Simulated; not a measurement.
# V_Mg-V_H in MgH2 (P4_2/mnm), charge 0

Wanted: the geometry of V_Mg-V_H at charge 0 in MgH2 (P4_2/mnm), and the states that it brings. We take a cell of 72 host atoms with 1 Mg and 1 H taken out.

Calculated with an electronic-structure code; plane-wave PAW DFT, PBEsol; relaxation and single points of a defect supercell.

### Step 1. The structure

The cell holds 70 atoms: 23 Mg and 47 H. Its edges and angles: a = 8.954 Å, b = 8.954 Å, c = 9.023 Å, α = 90.0°, β = 90.0°, γ = 90.0°. It derives from MgH2 (space group P4_2/mnm). Nearest the centre at fractional (0.576, 0.576, 0.667): H28 at 2.17 Å, H48 at 2.17 Å, H54 at 2.17 Å, H34 at 2.17 Å, Mg61 at 2.67 Å, Mg67 at 2.67 Å, H15 at 2.89 Å, H65 at 3.16 Å.

Structure file:

```xyz
70
Lattice="8.9544 0.0000 0.0000 0.0000 8.9544 0.0000 0.0000 0.0000 9.0232" Properties=species:S:1:pos:R:3 pbc="T T T"
Mg    2.2386    2.2386    1.5039
Mg    0.0000    0.0000    0.0000
H     3.1141    3.1141    0.0000
H     3.6017    0.8755    1.5039
H     1.3631    1.3631    0.0000
H     0.8755    3.6017    1.5039
Mg    2.2386    2.2386    4.5116
Mg    0.0000    0.0000    3.0077
H     3.1141    3.1141    3.0077
H     3.6017    0.8755    4.5116
H     1.3631    1.3631    3.0077
H     0.8755    3.6017    4.5116
Mg    2.2386    2.2386    7.5194
Mg    0.0000    0.0000    6.0155
H     3.1141    3.1141    6.0155
H     3.6017    0.8755    7.5194
H     1.3631    1.3631    6.0155
H     0.8755    3.6017    7.5194
Mg    2.2386    6.7158    1.5039
Mg    0.0000    4.4772    0.0000
H     3.1141    7.5913    0.0000
H     3.6017    5.3527    1.5039
H     1.3631    5.8403    0.0000
H     0.8755    8.0789    1.5039
Mg    2.2386    6.7158    4.5116
Mg    0.0000    4.4772    3.0077
H     3.1141    7.5913    3.0077
H     3.6017    5.3527    4.5116
H     1.3631    5.8403    3.0077
H     0.8755    8.0789    4.5116
Mg    2.2386    6.7158    7.5194
Mg    0.0000    4.4772    6.0155
H     3.1141    7.5913    6.0155
H     3.6017    5.3527    7.5194
H     1.3631    5.8403    6.0155
H     0.8755    8.0789    7.5194
Mg    6.7158    2.2386    1.5039
Mg    4.4772    0.0000    0.0000
H     7.5913    3.1141    0.0000
H     8.0789    0.8755    1.5039
H     5.8403    1.3631    0.0000
H     5.3527    3.6017    1.5039
Mg    6.7158    2.2386    4.5116
Mg    4.4772    0.0000    3.0077
H     7.5913    3.1141    3.0077
H     8.0789    0.8755    4.5116
H     5.8403    1.3631    3.0077
H     5.3527    3.6017    4.5116
Mg    6.7158    2.2386    7.5194
Mg    4.4772    0.0000    6.0155
H     7.5913    3.1141    6.0155
H     8.0789    0.8755    7.5194
H     5.8403    1.3631    6.0155
H     5.3527    3.6017    7.5194
Mg    6.7158    6.7158    1.5039
Mg    4.4772    4.4772    0.0000
H     7.5913    7.5913    0.0000
H     8.0789    5.3527    1.5039
H     5.8403    5.8403    0.0000
H     5.3527    8.0789    1.5039
Mg    6.7158    6.7158    4.5116
Mg    4.4772    4.4772    3.0077
H     7.5913    7.5913    3.0077
H     8.0789    5.3527    4.5116
H     5.8403    5.8403    3.0077
H     5.3527    8.0789    4.5116
Mg    6.7158    6.7158    7.5194
H     7.5913    7.5913    6.0155
H     8.0789    5.3527    7.5194
H     5.3527    8.0789    7.5194
```

Screening for the image-charge correction: ε∞ = (4.16, 4.16, 4.21), ε0 = (11.89, 11.89, 8.50), from a response run on this crystal (DFPT, PBEsol) at that run's own cell.

The cell's shortest repeat is 9.0 Å.

The total moment is held at 1 μB.

### Step 2. Geometry, PBEsol

Each atom starts 0.05 Å or so off its site in a random direction: a symmetric start keeps its symmetry, and would miss off-centre moves and Jahn–Teller distortions. Forces are taken at one point at (¼, ¼, ¼). The electron count is odd, so at least one spin is unpaired; this run locks the moment at 1 μB.

A first try with fixed occupations did not converge (60 cycles in all, 50 s). This run has a Fermi–Dirac width of 0.01 eV.

q0_M1.relax_smeared/input.yaml reads:

```yaml
crystal:
  lattice:
    - [4.47718515, 0.0, 0.0]
    - [0.0, 4.47718515, 0.0]
    - [0.0, 0.0, 3.0077407]
  atoms:
    - { symbol: Mg, position: [0.5, 0.5, 0.5] }
    - { symbol: Mg, position: [0.0, 0.0, 0.0] }
    - { symbol: H, position: [0.69554375, 0.69554375, 0.0] }
    - { symbol: H, position: [0.80445625, 0.19554375, 0.5] }
    - { symbol: H, position: [0.30445625, 0.30445625, 0.0] }
    - { symbol: H, position: [0.19554375, 0.80445625, 0.5] }
  supercell: [2, 2, 3]
  defects: [{ vacancy: 67 }, { vacancy: 70 }]
basis:
  ecutwfc: 420
  xc_grid: 2
hamiltonian:
  xc: pbesol
kpoints:
  mp_grid: { grid: [1, 1, 1], shift: [0.25, 0.25, 0.25] }
magnetization:
  spin_polarized: true
  initial_magnetization: 1
  spin_locking: { lock_magnetization: hard }
scf:
  occupations: { method: fermi_dirac, width: 0.01 }
  max_iter: 60
output:
  forces: true
  charged_corrections:
    epsilon: [4.16, 4.16, 4.21]
    static_epsilon: [11.89, 11.89, 8.5]
    defect_position: [0.576114, 0.576114, 0.666667]
relax:
  f_tol: 0.02
  max_steps: 80
  random_displacement: { amplitude: 0.05, seed: 6938 }
checkpoint:
  write: "../q0_M1.relax_smeared.run"
  compress: false
  write_wavefunctions: true
  write_every: 100000
```

Started as:

```
> dft run input.yaml --threads 4 --pin off --max-ram 7536MiB --backend cpu --events-out ev --progress --plain --runs-dir out
```

Numbers of over 12 decimals in the logs are rounded to 6 here.

The log of the run:

```text
[... repeated set-up lines and file paths are left out, and long positions are rounded to six places ...]
Engine: dft, aarch64-unknown-linux-gnu
Pseudopotentials: kind: paw
Pseudopotential: Mg, paw, valence charge 10, recommended cutoff 420 eV (normal), Mg.paw
Pseudopotential: H, paw, valence charge 1, recommended cutoff 420 eV (normal), H.paw
Functional definition: PBEsol
  exchange = pbesol_x
  correlation = pbesol_c
Crystal: 70 atoms, lattice volume = 723.489 Å³
Basis set: ecut = 420 eV, 14111 PW (Γ), exchange–correlation on 120×120×128 points (8 copies of the dense FFT grid, shifted against one another)
Bands: 209, of which v1, the nominal top of the filled ones, is band 139 counted from 1 (138 counted from 0)
Symmetry: 1 space group operations
k-points: 1
Non-local potential: Mg, projectors of the file, l = 0: 3, l = 1: 2, l = 2: 1
Non-local potential: H, projectors of the file, l = 0: 2, l = 1: 1
PAW form: soft (Blöchl's): semilocal exchange-correlation on the pseudo side does not see the compensation charge
PAW frozen core: Mg, regenerated for the run's functional, and the local potential with it (the file was generated under x = pbe(κ = 0.804, μ = 0.219515), c = pbe(β = 0.066725))
PAW one-centre angular grid: Mg, 110 points (default); XC on 64 Gauss nodes
PAW one-centre angular grid: H, 110 points (default); XC on 64 Gauss nodes
Initial density: superposition of atomic densities (chi_scale 0.1, normalization cell, long waves kept (reshape's long-wave potential 0.02 eV rms))
Starting moments: Σ|m| = 1 μB on 70 of 70 sites
Initial wavefunctions: pseudopotential atomic-orbital guess
Functional: x = pbesol(κ = 0.804, μ = 0.123457), c = pbesol(β = 0.046)
SCF iter   1: F=—  HF=-44734.703709 eV  |F-HF|=—  |Δ(HF+E_count)|=         —  Δρ=3.92e-2 (↑3.92e-2 ↓3.83e-2)  dr2=4.06e1  dr2_m=1.38e-1  M=1.000 μB ∫|m|=1.032 μB  β_m=0.30  ethr=3.10e-3  ⟨swp⟩=6.0  Hψ=1922  notcnv=0  defer=60
preconditioner: auto → Resta (q_TF=auto, 2.325 Å⁻¹)  ε∞=2.7  [insulator: Δε(μ)=0.079 eV  Ē_g=10.309 eV  σ=0.010 eV  W_gap=0.96  n_scr=154 (ndim 8)  ℏωp=13.3 eV  f_vac=0.001  D(μ)=3.68/eV (n_scr^D=6)  ε∞_Penn≈2.7]
spin=Collinear: Resta preconditioning applied to the charge; magnetization (m = ρ↑ − ρ↓) channel mixes plain (no charge-response kernel on spin).
SCF iter   2: F=—  HF=-44726.944011 eV  |F-HF|=—  |Δ(HF+E_count)|=    7.76e0  Δρ=2.64e-2 (↑2.64e-2 ↓2.64e-2)  dr2=1.99e1  dr2_m=1.10e-1  M=1.000 μB ∫|m|=1.036 μB  β_m=0.58  ethr=3.10e-3  ⟨swp⟩=2.0  Hψ=492  notcnv=0  defer=130
SCF iter   3: F=—  HF=-44721.806831 eV  |F-HF|=—  |Δ(HF+E_count)|=    5.14e0  Δρ=1.80e-2 (↑5.96e-3 ↓1.80e-2)  dr2=7.58e0  dr2_m=3.40e-1  M=1.000 μB ∫|m|=1.129 μB  β_m=0.49  ethr=3.10e-3  ⟨swp⟩=3.0  Hψ=404  notcnv=0  defer=130
SCF iter   4: F=—  HF=-44720.517721 eV  |F-HF|=—  |Δ(HF+E_count)|=    1.29e0  Δρ=1.25e-2 (↑2.71e-3 ↓1.25e-2)  dr2=3.12e0  dr2_m=2.12e-1  M=1.000 μB ∫|m|=1.116 μB  β_m=0.75  ethr=2.73e-3  ⟨swp⟩=2.0  Hψ=492  notcnv=0  defer=130
SCF iter   5: F=—  HF=-44720.125898 eV  |F-HF|=—  |Δ(HF+E_count)|=   3.92e-1  Δρ=9.13e-3 (↑1.13e-3 ↓9.13e-3)  dr2=1.86e0  dr2_m=1.30e-1  M=1.000 μB ∫|m|=1.092 μB  β_m=0.87  ethr=1.12e-3  ⟨swp⟩=2.0  Hψ=444  notcnv=0  defer=130
SCF iter   6: F=—  HF=-44720.102979 eV  |F-HF|=—  |Δ(HF+E_count)|=   2.29e-2  Δρ=8.76e-3 (↑8.70e-4 ↓8.76e-3)  dr2=1.54e0  dr2_m=1.16e-1  M=1.000 μB ∫|m|=1.062 μB  β_m=0.66  ethr=6.71e-4  ⟨swp⟩=1.5  Hψ=387  notcnv=0  defer=130
SCF iter   7: F=—  HF=-44720.026511 eV  |F-HF|=—  |Δ(HF+E_count)|=   7.65e-2  Δρ=7.27e-3 (↑5.65e-4 ↓7.27e-3)  dr2=1.14e0  dr2_m=8.21e-2  M=1.000 μB ∫|m|=1.071 μB  β_m=0.45  ethr=5.55e-4  ⟨swp⟩=2.0  Hψ=293  notcnv=0  defer=130
SCF iter   8: F=—  HF=-44719.973351 eV  |F-HF|=—  |Δ(HF+E_count)|=   5.32e-2  Δρ=1.77e-3 (↑3.18e-4 ↓1.77e-3)  dr2=6.38e-2  dr2_m=5.73e-3  M=1.000 μB ∫|m|=1.034 μB  β_m=0.73  ethr=4.12e-4  ⟨swp⟩=1.0  Hψ=385  notcnv=0  defer=130
SCF iter   9: F=—  HF=-44719.976046 eV  |F-HF|=—  |Δ(HF+E_count)|=   2.70e-3  Δρ=2.76e-3 (↑2.25e-4 ↓2.76e-3)  dr2=1.43e-1  dr2_m=1.24e-2  M=1.000 μB ∫|m|=1.037 μB  β_m=0.73  ethr=2.30e-5  ⟨swp⟩=2.5  Hψ=322  notcnv=0  defer=130
SCF iter  10: F=—  HF=-44719.972496 eV  |F-HF|=—  |Δ(HF+E_count)|=   3.55e-3  Δρ=1.22e-3 (↑1.01e-4 ↓1.22e-3)  dr2=3.30e-2  dr2_m=2.40e-3  M=1.000 μB ∫|m|=1.033 μB  β_m=0.77  ethr=2.30e-5  ⟨swp⟩=2.0  Hψ=311  notcnv=0  defer=130
SCF iter  11: F=—  HF=-44719.985292 eV  |F-HF|=—  |Δ(HF+E_count)|=   1.28e-2  Δρ=4.36e-3 (↑5.37e-5 ↓4.36e-3)  dr2=3.94e-1  dr2_m=3.12e-2  M=1.000 μB ∫|m|=1.043 μB  β_m=0.54  ethr=1.19e-5  ⟨swp⟩=2.0  Hψ=332  notcnv=0  defer=130  recentre
SCF iter  12: F=—  HF=-44719.972250 eV  |F-HF|=—  |Δ(HF+E_count)|=   1.30e-2  Δρ=9.59e-4 (↑2.91e-5 ↓9.59e-4)  dr2=2.04e-2  dr2_m=1.51e-3  M=1.000 μB ∫|m|=1.032 μB  β_m=0.50  ethr=1.19e-5  ⟨swp⟩=2.0  Hψ=321  notcnv=0  defer=130
SCF iter  13: F=—  HF=-44719.971938 eV  |F-HF|=—  |Δ(HF+E_count)|=   3.12e-4  Δρ=3.37e-4 (↑2.08e-5 ↓3.37e-4)  dr2=2.48e-3  dr2_m=1.83e-4  M=1.000 μB ∫|m|=1.032 μB  β_m=0.49  ethr=7.37e-6  ⟨swp⟩=1.0  Hψ=385  notcnv=0  defer=130
SCF iter  14: F=—  HF=-44719.971949 eV  |F-HF|=—  |Δ(HF+E_count)|=   1.14e-5  Δρ=1.05e-4 (↑1.16e-5 ↓1.05e-4)  dr2=2.43e-4  dr2_m=1.82e-5  M=1.000 μB ∫|m|=1.032 μB  β_m=0.62  ethr=8.94e-7  ⟨swp⟩=1.0  Hψ=353  notcnv=0  defer=130
SCF iter  15: F=—  HF=-44719.971953 eV  |F-HF|=—  |Δ(HF+E_count)|=   3.87e-6  Δρ=1.19e-4 (↑5.34e-6 ↓1.19e-4)  dr2=3.09e-4  dr2_m=2.28e-5  M=1.000 μB ∫|m|=1.032 μB  β_m=0.62  ethr=8.76e-8  ⟨swp⟩=1.5  Hψ=289  notcnv=0  defer=130
SCF iter  16: F=—  HF=-44719.971950 eV  |F-HF|=—  |Δ(HF+E_count)|=   3.03e-6  Δρ=6.50e-5 (↑1.96e-6 ↓6.50e-5)  dr2=9.27e-5  dr2_m=6.93e-6  M=1.000 μB ∫|m|=1.032 μB  β_m=0.63  ethr=8.76e-8  ⟨swp⟩=1.0  Hψ=288  notcnv=0  defer=130
SCF iter  17: F=—  HF=-44719.971949 eV  |F-HF|=—  |Δ(HF+E_count)|=   1.30e-6  Δρ=6.63e-6 (↑5.45e-7 ↓6.63e-6)  dr2=8.63e-7  dr2_m=7.05e-8  M=1.000 μB ∫|m|=1.032 μB  β_m=0.46  ethr=3.61e-9  ⟨swp⟩=1.5  Hψ=715  notcnv=0
SCF iter  18: F=-44719.971949 eV  HF=-44719.971949 eV  |F-HF|=2.03e-7  |Δ(HF+E_count)|=   2.27e-8  Δρ=3.77e-6 (↑3.61e-7 ↓3.77e-6)  dr2=2.93e-7  dr2_m=2.29e-8  M=1.000 μB ∫|m|=1.032 μB  ethr=3.12e-10  ⟨swp⟩=2.0  Hψ=456  notcnv=0
SCF 1 converged in 18 iterations: F = -44719.971949 eV  dr2 = 2.93e-7
  greatest PAW one-centre occupation: 1.000 electrons in one spin orbital (limit 2), on the Mg atom at site 12 (counted from 0), in its partial waves of l = 0
relax step   1: F+E_penalty+E_count = -44719.97194852 eV  Δ(F+E_penalty+E_count) = +0.000e0 eV  max|allowed force component| = 1.301e0 eV/Å  Δτ_max = 0.0000 Å  (18 SCF iters, dr2 threshold 1.00e-5 eV, accepted)
[...]
relax step  10: F+E_penalty+E_count = -44721.76519431 eV  Δ(F+E_penalty+E_count) = -3.567e-1 eV  max|allowed force component| = 3.532e-1 eV/Å  Δτ_max = 0.1949 Å  (6 SCF iters, dr2 threshold 1.00e-4 eV, accepted)
relax step  11: F+E_penalty+E_count = -44721.22141802 eV  Δ(F+E_penalty+E_count) = +5.438e-1 eV  max|allowed force component| = 5.496e0 eV/Å  Δτ_max = 0.1945 Å  (6 SCF iters, dr2 threshold 3.13e-5 eV, rejected (line search))
relax step  12: F+E_penalty+E_count = -44721.82082673 eV  Δ(F+E_penalty+E_count) = -5.563e-2 eV  max|allowed force component| = 4.260e-1 eV/Å  Δτ_max = 0.0973 Å  (8 SCF iters, accepted)
relax step  13: F+E_penalty+E_count = -44721.85164999 eV  Δ(F+E_penalty+E_count) = -3.082e-2 eV  max|allowed force component| = 9.251e-2 eV/Å  Δτ_max = 0.0952 Å  (5 SCF iters, dr2 threshold 4.55e-5 eV, accepted)
relax step  14: F+E_penalty+E_count = -44721.85254236 eV  Δ(F+E_penalty+E_count) = -8.924e-4 eV  max|allowed force component| = 1.466e-1 eV/Å  Δτ_max = 0.0835 Å  (6 SCF iters, dr2 threshold 5.35e-7 eV, accepted)
relax step  15: F+E_penalty+E_count = -44721.80481462 eV  Δ(F+E_penalty+E_count) = +4.773e-2 eV  max|allowed force component| = 2.566e-1 eV/Å  Δτ_max = 0.1360 Å  (6 SCF iters, dr2 threshold 1.34e-6 eV, rejected (line search))
relax step  16: F+E_penalty+E_count = -44721.85978438 eV  Δ(F+E_penalty+E_count) = -7.242e-3 eV  max|allowed force component| = 1.535e-2 eV/Å  Δτ_max = 0.0680 Å  (8 SCF iters, accepted)
relax step  17: F+E_penalty+E_count = -44721.86043678 eV  Δ(F+E_penalty+E_count) = -6.524e-4 eV  max|allowed force component| = 8.797e-3 eV/Å  Δτ_max = 0.0271 Å  (6 SCF iters, accepted)
relax step  18: F+E_penalty+E_count = -44721.86071390 eV  Δ(F+E_penalty+E_count) = -2.771e-4 eV  max|allowed force component| = 1.243e-2 eV/Å  Δτ_max = 0.0239 Å  (6 SCF iters, accepted)
SCF iter   1: F=—  HF=-44721.861107 eV  |F-HF|=—  |Δ(HF+E_count)|=         —  Δρ=2.84e-4 (↑2.30e-4 ↓2.84e-4)  dr2=1.20e-3  dr2_m=1.97e-5  M=1.000 μB ∫|m|=1.055 μB  β_m=0.30  ethr=4.52e-6  ⟨swp⟩=6.0  Hψ=997  notcnv=0  defer=127
SCF iter   2: F=—  HF=-44721.860944 eV  |F-HF|=—  |Δ(HF+E_count)|=   1.63e-4  Δρ=1.94e-4 (↑1.58e-4 ↓1.94e-4)  dr2=5.59e-4  dr2_m=1.01e-5  M=1.000 μB ∫|m|=1.055 μB  β_m=0.62  ethr=4.33e-7  ⟨swp⟩=1.5  Hψ=528  notcnv=0  defer=127
SCF iter   3: F=—  HF=-44721.860817 eV  |F-HF|=—  |Δ(HF+E_count)|=   1.27e-4  Δρ=1.36e-5 (↑1.36e-5 ↓1.22e-5)  dr2=4.80e-6  dr2_m=1.87e-7  M=1.000 μB ∫|m|=1.055 μB  β_m=0.77  ethr=2.02e-7  ⟨swp⟩=2.0  Hψ=385  notcnv=0  defer=127
SCF iter   4: F=—  HF=-44721.860843 eV  |F-HF|=—  |Δ(HF+E_count)|=   2.58e-5  Δρ=2.90e-6 (↑2.90e-6 ↓2.52e-6)  dr2=1.75e-7  dr2_m=1.70e-8  M=1.000 μB ∫|m|=1.055 μB  β_m=0.86  ethr=1.73e-9  ⟨swp⟩=2.0  Hψ=384  notcnv=0  defer=127
iter 5 did not close the SCF: its close was put off for a magnetic moment that had not settled (scf_convergence_deferred on its scf_iter line)
SCF iter   5: F=-44721.860843 eV  HF=-44721.860843 eV  |F-HF|=1.21e-8  |Δ(HF+E_count)|=   1.19e-7  Δρ=7.43e-7 (↑7.43e-7 ↓6.81e-7)  dr2=1.27e-8  dr2_m=1.26e-9  M=1.000 μB ∫|m|=1.055 μB  β_m=0.93  ethr=3.61e-11  ⟨swp⟩=3.5  Hψ=977  notcnv=0
SCF iter   6: F=-44721.860843 eV  HF=-44721.860843 eV  |F-HF|=1.00e-9  |Δ(HF+E_count)|=   1.43e-8  Δρ=1.74e-7 (↑1.74e-7 ↓1.54e-7)  dr2=1.14e-9  dr2_m=4.88e-11  M=1.000 μB ∫|m|=1.055 μB  ethr=4.58e-12  ⟨swp⟩=1.0  Hψ=924  notcnv=0
SCF 19 converged in 6 iterations: F = -44721.860843 eV  dr2 = 1.14e-9
relax step  19: F+E_penalty+E_count = -44721.86084329 eV  Δ(F+E_penalty+E_count) = -1.294e-4 eV  max|allowed force component| = 6.833e-3 eV/Å  Δτ_max = 0.0179 Å  (6 SCF iters, accepted)
NSCF: frozen V_eff on 1 k-points
the band table was solved once a step of the walk had ended and its energy, with any forces and stress, was formed, with the checks that follow a solve (1747 applications of the Hamiltonian). They found nothing against the state; [...]
SCF converged after 6 iterations
Stability checked in part: among states of this total moment the steps that led to this state did not find it unstable. No probe was made; neither looks for a lower state of another moment (fixed_total_moment; see scf.lower_state_search)
Magnetization: 1.0000 μB (139.0000 up, 138.0000 down)
Absolute magnetization: 1.0550 μB (∫|ρ↑−ρ↓|, with the PAW one-centre terms)
Spin contamination: 0.0028 ħ² per cell (⟨S²⟩ above its minimum at these occupations)
Per-site moments (μB) at R_I (Å): [(0.000361842, 0.788023), (0.000479982, 0.786805), (0.000544206, 0.791248), [... 67 left out ...]
Free energy (F): -44721.860843 eV
Harris-Foulkes:  -44721.860843 eV  (|F-HF|=1.00e-9)
Internal energy: -44721.860843 eV  (E = F + TS)
E sigma→0 (E₀):  -44721.860843 eV
Fermi energy:    4.354580 (↑ 4.623831, ↓ 3.315474) eV
--- Per-component energies (eV) ---
  E_band       = -8660.511543
  E_kinetic    = 2388.357514
  E_local      = -40429.419864  (includes V_loc(G=0)·N_el)
  E_nonlocal   = 2269.557106
  E_hartree    = 14574.834793
  E_xc         = -1080.440226
  E_vxc        = -1404.187773  (∫ρ·V_xc dr)
  E_paw        = -6485.393050  (= ΣΔE_a)
  E_vpaw       = -634.430026  (= ΣTr[D̂ρ^β])
  E_aug_tail   = -0.058544  (compensation charges beyond the density's cutoff)
  E_ewald      = -15960.652405
  E_core_change = 1.353832  (= ΣΔE_core)
  E_smearing   = -0.000000  (= −TS)
  E_closure    = -0.000000  (closes the sum)
  Σ components = -44721.860843   (vs F -44721.860843, Δ=0.00e0)
--- Forces (eV/Å), atoms counted from 1 ---
  atom   1  Mg     0.00559464     0.00239233    -0.00223594
  atom   2  Mg    -0.00199406     0.00111403     0.00106082
  [... 12 atoms left out ...]
  atom  15  H      0.00651910     0.00126842     0.00072565
  [... 12 atoms left out ...]
  atom  28  H     -0.00091696     0.00217452    -0.00222896
  [... 5 atoms left out ...]
  atom  34  H     -0.00137245     0.00159944     0.00235970
  [... 13 atoms left out ...]
  atom  48  H      0.00046407    -0.00056319    -0.00112034
  [... 5 atoms left out ...]
  atom  54  H     -0.00295787    -0.00683342    -0.00418156
  [... 4 atoms left out ...]
  atom  59  H     -0.00153899    -0.00113412    -0.00009989
  [... 1 atom left out ...]
  atom  61  Mg    -0.00049734    -0.00159652     0.00382278
  atom  62  Mg    -0.00034485    -0.00258089     0.00301919
  [... 2 atoms left out ...]
  atom  65  H      0.00099325     0.00082581    -0.00027960
  [... 1 atom left out ...]
  atom  67  Mg     0.00111945    -0.00011388    -0.00412071
  [... 3 atoms left out ...]
  max |Σ_I F_I| component: 7.40e-6 eV/Å
--- Band table (eV) ---
  k-point 0 ↑: bands = ["-72.0125", "-71.9733", "-71.8073", "-71.7837", [... 201 left out ...] "12.5947", "12.6223", "12.6918", "12.7135"]
  k-point 0 ↓: bands = ["-72.0115", "-71.9724", "-71.7953", "-71.7719", [... 201 left out ...] "12.6233", "12.6679", "12.7416", "12.7641"]
--- Relaxed structure (19 steps of the walk, 17 accepted, 0 SCFs on fresh bases) ---
  F+E_penalty+E_count = -44721.86084329 eV   max|allowed force component| = 6.833e-3 eV/Å
  atoms:
    - { symbol: Mg, position: [0.252300, 0.252479, 0.167033] }
    - { symbol: Mg, position: [0.005416, 0.002053, 0.000972] }
    [... 12 atoms left out ...]
    - { symbol: H, position: [0.436736, 0.348564, 0.709728] }
    [... 12 atoms left out ...]
    - { symbol: H, position: [0.394821, 0.598666, 0.497624] }
    [... 5 atoms left out ...]
    - { symbol: H, position: [0.405123, 0.603153, 0.841383] }
    [... 13 atoms left out ...]
    - { symbol: H, position: [0.604368, 0.398825, 0.493439] }
    [... 5 atoms left out ...]
    - { symbol: H, position: [0.508306, 0.364006, 0.770373] }
    [... 4 atoms left out ...]
    - { symbol: H, position: [0.659152, 0.650018, -0.000877] }
    [... 1 atom left out ...]
    - { symbol: Mg, position: [0.761683, 0.761608, 0.485775] }
    - { symbol: Mg, position: [0.501403, 0.503096, 0.349142] }
    [... 2 atoms left out ...]
    - { symbol: H, position: [0.655078, 0.657875, 0.334365] }
    [... 1 atom left out ...]
    - { symbol: Mg, position: [0.760236, 0.761275, 0.846979] }
    [... 3 atoms left out ...]
```

It took 3.7 min on 4 threads of Arm Neoverse V1, shared host; peak memory 1.7 GiB.

Relaxation path:

| step | energy less that of the first step (eV) | largest force component (eV/Å) |
| --- | --- | --- |
| 1 | 0.0000 | 1.3007 |
| 2 | -0.8336 | 0.3274 |
| 3 | -0.8967 | 0.1250 |
| 4 | -0.9782 | 0.1714 |
| 5 | -1.0137 | 0.1221 |
| 6 | -1.0457 | 0.1209 |
| 7 | -1.1015 | 0.1724 |
| 8 | -1.2031 | 0.3511 |
| 9 | -1.4365 | 0.7054 |
| 10 | -1.7932 | 0.3532 |
| 11 | -1.2495 | 5.4961 |
| 12 | -1.8489 | 0.4260 |
| 13 | -1.8797 | 0.0925 |
| 14 | -1.8806 | 0.1466 |
| 15 | -1.8329 | 0.2566 |
| 16 | -1.8878 | 0.0153 |
| 17 | -1.8885 | 0.0088 |
| 18 | -1.8888 | 0.0124 |
| 19 | -1.8889 | 0.0068 |

Relaxation steps 11, 15 were tried and not accepted.

The atoms that moved most (Å, from the sites as typed, ahead of the random displacement, the mean shift of all atoms taken out):

| atom | dx | dy | dz | length |
| --- | --- | --- | --- | --- |
| H54 | -0.797 | -0.344 | -0.565 | 1.036 |
| H15 | 0.800 | 0.005 | 0.392 | 0.891 |
| Mg61 | 0.108 | 0.102 | -0.125 | 0.194 |
| Mg67 | 0.095 | 0.099 | 0.126 | 0.187 |
| Mg62 | 0.016 | 0.026 | 0.146 | 0.149 |
| Mg56 | -0.080 | 0.114 | 0.036 | 0.144 |
| H35 | -0.112 | 0.071 | 0.012 | 0.133 |
| H64 | -0.101 | -0.054 | 0.019 | 0.116 |

The largest force component ends at 0.0068 eV/Å, within the tolerance of 0.02 eV/Å. The energy fell by 1.89 eV, counted from the randomly displaced start.

Neighbours of the ideal centre at the end:

| atom | distance (Å) |
| --- | --- |
| H54 | 2.203 |
| H34 | 2.211 |
| H28 | 2.237 |
| H48 | 2.242 |
| H15 | 2.421 |
| Mg67 | 2.849 |
| Mg61 | 2.861 |
| Mg62 | 3.014 |

Among the atoms that came to bonding distance: H15–H54 0.85 Å (from 2.74).

(Continued in part 2 of 3.)

[Logs are printed without paths, hosts, clocks, repeated set-up lines and the standing remarks that a program may print on its own settings, such as how far it seeks lower states.]

[Hosts, paths, dates, database ids (printed as entryN), source tags and the programs' standing remarks are cut or masked in the printed files.]

[A defect's name tells the site on which it was built; relaxed atoms can leave that site.]

[For some hosts the program warned that the k-mesh of the response run may be too coarse for force constants and the static dielectric constant; such warnings are not shown here.]
